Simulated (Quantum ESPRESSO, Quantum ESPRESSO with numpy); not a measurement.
## CsBr: polar coupling, polarons and model mobilities

Estimate the carrier mobilities of CsBr from masses, dielectric constants, phonons and deformation potentials.

Program: Quantum ESPRESSO 7.5. Level of theory: DFT LDA, scalar-relativistic, plane waves, PseudoDojo norm-conserving pseudopotentials. Results are calculated unless marked as measured.

This is a report of a sequence of runs, with most program output left out.

The database entry behind the starting cell differs from later determinations by our own check (0.1 to 0.3 % short, probably kX units), so it need not match the best structure at ambient conditions.

## Step 1: The structure

Symmetry: Pm-3m, No. 221, cubic system. Conventional cell: a = 4.286 Å, b = 4.286 Å, c = 4.286 Å, α = 90.00°, β = 90.00°, γ = 90.00°. Nearest to Cs lie 8 Br at 3.71 Å. Br has 8 Cs at 3.71 Å nearest. Farther neighbours and most contacts between anions are not listed.

## Step 2: Ground state

The self-consistent density of the unstrained cell, on which its band runs build.

The input, scf.in:

```
&CONTROL
  calculation = 'scf'
  prefix      = 'x'
  outdir      = './tmp'
  pseudo_dir  = './pseudo'
  tprnfor     = .true.
  tstress     = .true.
/
&SYSTEM
  ibrav       = 0
  nat         = 2
  ntyp        = 2
  ecutwfc     = 48.0
  occupations = 'fixed'
  nbnd        = 10
/
&ELECTRONS
  conv_thr         = 1.0d-12
  mixing_beta      = 0.7
  electron_maxstep = 100
/
ATOMIC_SPECIES
 Cs    132.9055  Cs.upf
 Br     79.9040  Br.upf
CELL_PARAMETERS angstrom
     4.286000000    0.000000000    0.000000000
     0.000000000    4.286000000    0.000000000
     0.000000000    0.000000000    4.286000000
ATOMIC_POSITIONS crystal
 Cs     0.000000000   0.000000000   0.000000000
 Br     0.500000000   0.500000000   0.500000000
K_POINTS automatic
 6 6 6 0 0 0
```

Command:

```bash
$ OMP_NUM_THREADS=1 mpirun -n 4 pw.x -nk 4 -in scf.in > scf.out
```

Run time: 8.7 s. Hardware: 4 MPI ranks of Intel Xeon Platinum 8259CL at 2.50GHz (Skylake/Cascade Lake), shared host; peak memory 0.08 GiB; 33 s of CPU time.

This step gave:

```yaml
free_energy: -1070.8784 eV
energy_per_atom: -535.4392 eV
volume_per_atom: 39.37 Å³
pressure: -1.705 GPa
gap_on_the_ground_state_mesh: 4.134 eV
```

At this level the gap is 4.13 eV on the k-mesh of the self-consistent run, which can miss the band edges.

## Step 3: Effective masses

Central differences along 13 directions give the curvature at each extremum. Two step lengths are used, which the caption names.

The input, bands.in:

```
&CONTROL
  verbosity = 'high'
  calculation = 'bands'
  prefix      = 'x'
  outdir      = './tmp'
  pseudo_dir  = './pseudo'
/
&SYSTEM
  nbnd = 16
  ibrav       = 0
  nat         = 2
  ntyp        = 2
  ecutwfc     = 48.0
  occupations = 'fixed'
/
&ELECTRONS
  diago_full_acc = .true.
  diago_thr_init = 1.0d-9
  conv_thr         = 1.0d-12
  mixing_beta      = 0.7
  electron_maxstep = 100
/
ATOMIC_SPECIES
 Cs    132.9055  Cs.upf
 Br     79.9040  Br.upf
CELL_PARAMETERS angstrom
     4.286000000    0.000000000    0.000000000
     0.000000000    4.286000000    0.000000000
     0.000000000    0.000000000    4.286000000
ATOMIC_POSITIONS crystal
 Cs     0.000000000   0.000000000   0.000000000
 Br     0.500000000   0.500000000   0.500000000
K_POINTS crystal
 212
   0.000000000  0.000000000  0.000000000 1
   0.005457105  0.000000000  0.000000000 1
   0.000000000  0.005457105  0.000000000 1
   0.000000000  0.000000000  0.005457105 1
   0.003858756  0.003858756  0.000000000 1
   0.003858756 -0.003858756  0.000000000 1
   0.003858756  0.000000000  0.003858756 1
   0.003858756  0.000000000 -0.003858756 1
      [... 204 more points cut here ...]
```

Command:

```bash
$ OMP_NUM_THREADS=1 mpirun -n 4 pw.x -nk 4 -in bands.in > bands.out
```

The job ended after 73 s (4 MPI ranks; peak memory 0.08 GiB; 4.8 min of CPU time).

This step gave:

```
gap                             : 4.134 eV
least direct gap at the extrema : 4.134 eV
```

Principal masses from central differences at 0.008 and 0.03 1/Å; none where several bands meet, where no mass tensor could be fitted or where the gap at the point is too small for a parabola; 0.04 and 0.08 1/Å away from Γ, extrapolated to zero step, since the plane-wave count jumps with k. Band extrema:

```tsv
band	point	k1	k2	k3	valleys in the zone	degeneracy	E - E_VBM (eV)	direct gap there (eV)	m1 (m_e)	m2 (m_e)	m3 (m_e)	DOS mass of one valley (m_e)	conductivity mass (m_e)	non-parabolicity (1/eV)
conduction	Γ	0	0	0	1	1	4.134	4.134	0.291	0.291	0.291	0.291	0.291	-
conduction	M	0	-0.5	-0.5	3	1	5.005	5.01	0.322	0.647	0.647	0.513	0.484	-
valence	Γ	0	0	0	1	3	0	4.134	-	-	-	-	-	-
valence	M	0	-0.5	-0.5	3	1	-0.005	5.01	0.504	3.62	3.62	1.88	1.18	-
```

The refined gap is 4.134 eV, within a few meV of the value on the ground-state mesh. The valence top is threefold here, which spin–orbit coupling would split.

## Step 4: Deformation potentials

Levels of different cells share no zero. Differences between bands need none; single edges are taken against the potential at the nuclei and a deep semicore band.

This step: DFT LDA, scalar-relativistic, plane waves, PseudoDojo norm-conserving pseudopotentials (Quantum ESPRESSO with numpy post-processing).

Numbers from this step:

```
bulk modulus                            : 11.7 GPa
conduction volume potential             : -2.269 eV, from the deepest semicore band
valence volume potential                : 1.405 eV, from the deepest semicore band
C11                                     : 26.5 GPa
C12                                     : 4.2 GPa
C44                                     : 5.8 GPa
shear deformation potential b           : -1.238 eV (Bir-Pikus, valence band at Γ)
shear deformation potential d           : -0.282 eV (Bir-Pikus, valence band at Γ)
effective acoustic potentials           : 2.27, 2.52 eV, electrons and holes, as the scattering model takes them: the volume part, with a shear part where a uniaxial potential or b and d were obtained; below cubic symmetry the r.m.s. over the strain directions that were run, each counted once
volume deformation potential of the gap : -3.673 eV, dE_gap/dlnV
pressure coefficient of the gap         : 314.4 meV/GPa
```

Central differences at +-0.01; hydro per unit volume strain; trig: xy = yz = xz; mean over a degenerate set; potential at the nuclei: smooth potential under a Gaussian of 0.2 Å, mean over atoms; neither reference gives absolute potentials. Deformation, by row:

```tsv
strain	band	point	kx (Å⁻¹)	ky (Å⁻¹)	kz (Å⁻¹)	dE/d(strain), from the electrostatic potential at the nuclei (eV)	the same from the deepest semicore band (eV)	lowest branch less the mean (eV)	highest branch less the mean (eV)
hydro	conduction	Γ	0	0	0	-3.173	-2.269	-	-
hydro	valence	Γ	0	0	0	0.5	1.405	0	0
zz	conduction	Γ	0	0	0	-3.169	-2.259	-	-
zz	valence	Γ	0	0	0	0.501	1.411	-2.476	1.238
trig	conduction	Γ	0	0	0	0.024	0.026	-	-
trig	valence	Γ	0	0	0	-0.003	-0.001	-0.977	0.489
```

One per cent more volume, by uniform scaling, moves the gap of 4.13 eV by -37 meV.

## Step 5: Zone-centre phonons and dielectric response

Polar scattering is set by the two dielectric constants and the longitudinal optical modes, which linear response at the zone centre gives.

This step: DFT LDA, scalar-relativistic, plane waves, PseudoDojo norm-conserving pseudopotentials (Quantum ESPRESSO 7.5).

The input, ph.in:

```
phonons
&INPUTPH
  prefix = 'x'
  outdir = './tmp'
  fildyn = 'g.dyn'
  tr2_ph = 1.0d-16
  epsil  = .true.
/
0.000000000 0.000000000 0.000000000
```

scf.in is that of step 2.

Command:

```bash
$ OMP_NUM_THREADS=1 mpirun -n 4 ph.x -nk 4 -in ph.in > ph.out
```

It took 83 s on 4 MPI ranks; peak memory 0.24 GiB.

Numbers from this step:

| Property | Result |
| --- | --- |
| Γ frequencies | 2.52, 2.52, 2.52, 57.81, 57.81, 57.81 cm⁻¹ (negative: imaginary), no sum rule, no LO-TO term |
| Γ symmetry | T_1u G_15 G_4- I, T_1u G_15 G_4- I, T_1u G_15 G_4- I, T_1u G_15 G_4- I, T_1u G_15 G_4- I, T_1u G_15 G_4- I |

ε∞:

```
3.16 0.00 0.00
0.00 3.16 0.00
0.00 0.00 3.16
```

Born charge (rows field, columns displacement), before the sum rule (e), principal values of the symmetric part by kind of site:

```tsv
atom	atoms with these values	low	middle	high	mean
Cs1	1	1.32	1.32	1.32	1.32
Br2	1	-1.32	-1.32	-1.32	-1.32
```

In full for Cs1:

```
1.32 0.00 0.00
0.00 1.32 0.00
0.00 0.00 1.32
```

Normalised displacements of the dynamical-matrix file; no sum rule. Modes at Γ, with each element's share of the kinetic energy:

```tsv
mode	frequency (cm⁻¹)	symmetry	Cs %	Br %
1	2.5	T_1u G_15 G_4- I	62	38
2	2.5	T_1u G_15 G_4- I	62	38
3	2.5	T_1u G_15 G_4- I	62	38
4	57.8	T_1u G_15 G_4- I	38	62
5	57.8	T_1u G_15 G_4- I	38	62
6	57.8	T_1u G_15 G_4- I	38	62
```

Displacements in mode 4 (57.8 cm⁻¹), the largest set to 1:
```
Cs1 -0.60  0.00  0.00
Br2  1.00  0.00  0.00
```

The ε∞ is isotropic, 3.16. Mean Born charge (rows field, columns displacement), before the sum rule: Cs1 1.32, Br2 -1.32 e.

## Step 6: dynmat.x

The dynamical matrix is diagonalised with the sum rule, and the modes' dipoles give the ionic part of the static constant.

The input, dynmat.in:

```
&INPUT
  fildyn = 'g.dyn'
  asr    = 'simple'
  fileig = 'dynmat.eig'
  lperm  = .true.
/
```

Command:

```bash
$ dynmat.x -in dynmat.in > dynmat.out
```

Wall time 0.67 s (1 thread); peak memory 0.24 GiB.

This step gave:

```
frequencies : 0, 0, 0, 57.76, 57.76, 57.76 cm⁻¹
```

Unit eigenvectors of the mass-weighted matrix after the sum rule; no LO-TO term. The modes at Γ (shares of kinetic energy by element, %):

```tsv
mode	frequency (cm⁻¹)	symmetry	Cs %	Br %
1	0.0	T_1u G_15 G_4- I	62	38
2	0.0	T_1u G_15 G_4- I	62	38
3	0.0	T_1u G_15 G_4- I	62	38
4	57.8	T_1u G_15 G_4- I	38	62
5	57.8	T_1u G_15 G_4- I	38	62
6	57.8	T_1u G_15 G_4- I	38	62
```

Each mode apart, no LO-TO term. Lines of the infrared spectrum (strongest = 100):

```tsv
position (cm⁻¹)	lines merged	label	IR intensity, relative
58	3	T_1u G_15 G_4- I	100
```

ε₀ (ions relaxed, fixed cell):

```
9.71 0.00 0.00
0.00 9.71 0.00
0.00 0.00 9.71
```

The highest mode in this list at Γ, 57.8 cm⁻¹, has its largest share on Br (62 % of the kinetic energy). The infrared spectrum is led by the line at 58 cm⁻¹ (T_1u G_15 G_4- I).

## Step 7: Zone-centre modes with the field of longitudinal waves

The input, dynmat.in:

```
&INPUT
  fildyn = 'g.dyn'
  asr    = 'simple'
  fileig = 'dynmat.eig'
  q(1)   = 1.0
  q(2)   = 0.0
  q(3)   = 0.0
/
```

Command:

```bash
$ dynmat.x -in dynmat.in > dynmat.out
```

Run time: 0.64 s. Hardware: 1 thread; peak memory 0.24 GiB.

Numbers from this step:

```yaml
frequencies: 0, 0, 0, 57.76, 57.76, 101.3 cm⁻¹
```

## Step 8: Models fed with these numbers

The masses and dielectric data now enter closed formulas: Feynman's polaron for polar coupling.

This step: DFT LDA, scalar-relativistic, plane waves, PseudoDojo norm-conserving pseudopotentials (Quantum ESPRESSO with numpy post-processing).

Numbers from this step:

| Item | Value |
| --- | --- |
| electron hydrogenic level | 42 meV, effective-mass donor or acceptor, conductivity mass and static constant |
| electron bohr radius | 17.7 Å |

Isotropic Froehlich model, one effective LO mode; binding, v, w, mass and radius near 0 K, while the mobility takes v and w at 300 K. Polarons, by row:

```tsv
carrier	Froehlich alpha	alpha hw (meV)	Feynman binding energy (meV)	v	w	model mass v²/w² (band masses)	radius (Å)	Hellwarth mobility at 300 K (cm²/Vs)
electron	3.79	47.7	50.8	3.58	2.35	2.31	39.3	24.1
hole	13.7	172	286	24.8	1.09	516	3.13	0.095
```

Polar modes alone. Table of electron mobility, Hellwarth polaron by temperature:

```tsv
temperature (K)	electron mobility, Hellwarth polaron (cm²/Vs)
100	42.6
150	32.1
200	28
300	24.1
400	21.9
500	20.4
700	18.2
```

Polar modes alone. Hole mobility, Hellwarth polaron against temperature:

```tsv
temperature (K)	hole mobility, Hellwarth polaron (cm²/Vs)
100	0.346
150	0.114
200	0.0856
300	0.095
400	0.12
500	0.145
700	0.183
```

Formulas: α = (e²/4πε₀ħ)(1/ε∞ − 1/ε₀)√(m/2ħω) with the density-of-states mass of one valley; Feynman's variational v and w at temperature (Ōsaka), with Hellwarth's mobility on the conductivity mass; acoustic rate ∝ D² kT g(E)/C; Brooks–Herring impurities; elastic rates added at each energy, and the polar term solved with its in-scattering on Rode's ladder of energies E ± ħω; hydrogenic level 13.6 eV · m/ε₀² on the conductivity mass.

The models took:

| Quantity | Value |
| --- | --- |
| masses from | DFT LDA, scalar-relativistic, plane waves, PseudoDojo norm-conserving pseudopotentials  |
| coupling from | DFT LDA, scalar-relativistic, plane waves, PseudoDojo norm-conserving pseudopotentials  |
| ε∞ | 3.157  |
| ε static | 9.709  |
| LO energy | 12.56 meV, effective (Hellwarth-Biaggio B) |
| longitudinal modulus | 22.2 GPa |
| potential reference | deepest semicore band  |
| electron DOS mass | 0.291 m_e, one valley and band |
| electron conductivity mass | 0.291 m_e |
| electron valleys or bands | 1  |
| hole DOS mass | 3.77 m_e, one valley and band |
| hole conductivity mass | 2.14 m_e |
| hole valleys or bands | 3  |

## Step 9: Results

| Quantity | Value |
| --- | --- |
| electron polaron | α = 3.79, binding 50.8 meV, Hellwarth mobility (polar modes) 24.1 cm²/Vs at 300 K |
| hole polaron | α = 13.7, binding 286 meV, Hellwarth mobility (polar modes) 0.095 cm²/Vs at 300 K |
| electron hydrogenic level | 42 meV, effective-mass donor or acceptor, conductivity mass and static constant |
| electron bohr radius | 17.7 Å |

In words: The electron couples with intermediate strength. The hole couples strongly (α over 6): the continuum model fails near the lattice spacing, and a small polaron is likely. No relaxation-time mobility is given for the electron: its polar coupling is too strong for a scattering picture. No relaxation-time mobility is given for the hole: its polar coupling is too strong for a scattering picture. The continuum model cannot tell whether a carrier traps itself on a few atoms, as holes do in many halides and oxides. The polaron radius of the hole lies under the size of the cell, where the continuum picture fails. These are closed-form models on parabolic, isotropic bands, good for trends. They leave out intervalley, optical deformation and piezoelectric scattering, so where polar coupling is weak the mobilities can be several times too high, for holes up to ten times. Semilocal functionals usually give gaps that are too small, and light masses that are too light along with them. Spin–orbit coupling is left out, which can shift and split bands of the heavier elements.

[Launcher and loader lines and one remark on files are left out of these logs.]

[Logs are printed without paths, hosts, clocks, repeated set-up lines and the standing remarks that a program may print on its own settings, such as how far it seeks lower states.]

[Hosts, paths, dates, database ids (printed as entryN), source tags and the programs' standing remarks are cut or masked in the printed files.]
